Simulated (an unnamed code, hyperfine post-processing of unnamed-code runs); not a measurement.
# LiFeP2O7: isotropic lines and sites in a paramagnetic 7Li spectrum

Calculated values: DFT, PBEsol+U, plane-wave PAW, default files (PAW set soft_2), collinear spin, scalar-relativistic (unnamed code), contact and point-dipole shifts scaled to 320 K with Θ = 0 K (a pure Curie law); spin-only moments, above the ordering temperature.

```
Fe P O Li
1.0
     6.36399    0.00000    0.00000
     0.90224    6.36155    0.00000
     2.69344    0.27759    6.40718
Fe P O Li
2 4 14 2
Direct
  0.90099 0.35336 0.22348
  0.09901 0.64664 0.77652
  0.78877 0.86626 0.22615
  0.21123 0.13374 0.77385
  0.65879 0.61380 0.63843
  0.34121 0.38620 0.36157
  0.06028 0.96698 0.76858
  0.78526 0.69113 0.76112
  0.94582 0.66656 0.11691
  0.40771 0.60063 0.77777
  0.59229 0.39937 0.22223
  0.77938 0.41241 0.52410
  0.65339 0.79682 0.46489
  0.05418 0.33344 0.88309
  0.21474 0.30887 0.23888
  0.34661 0.20318 0.53511
  0.93972 0.03302 0.23142
  0.38888 0.05259 0.86250
  0.61112 0.94741 0.13750
  0.22062 0.58759 0.47590
  0.29772 0.00696 0.16037
  0.70228 0.99304 0.83963
```

7Li MAS at 2.35 T (38.9 MHz), 30 kHz, 320 K; contact and dipolar shift alone, no orbital or quadrupolar part; lines under 1.5 % of the strongest are left out. Lines of the NMR spectrum (strongest = 100):

```tsv
position (ppm)	intensity
-1348.2	2.3
-576.8	28
194.7	100
966.1	17
1737.5	6.7
```

**Question.** Which lines are isotropic ones rather than spinning sidebands, and which Li atoms give them?

Sidebands are spaced by 771 ppm (the spinning rate over the resonance of 38.9 MHz). An isotropic line need not be the tallest: it is the area-weighted centre of its own family of sidebands, and the one that stays put when the rate is changed. Isotropic shifts: 195 ppm for atom 21 and the 1 atom equivalent to it (1 Fe through links of 94 to 98° (2)), reduced anisotropy 1308 ppm.

The run (unnamed code, SCF and fields at the nuclei, PBEsol+U, spin-polarised, LiFeP2O7, 22 atoms, k-mesh 4×3×3, cutoff 420 eV) took 27 s on 8 threads of Arm Neoverse V1, shared host.

[Logs are printed without paths, hosts, clocks, repeated set-up lines and the standing remarks that a program may print on its own settings, such as how far it seeks lower states.]

[Hosts, paths, dates, database ids (printed as entryN), source tags and the programs' standing remarks are cut or masked in the printed files.]
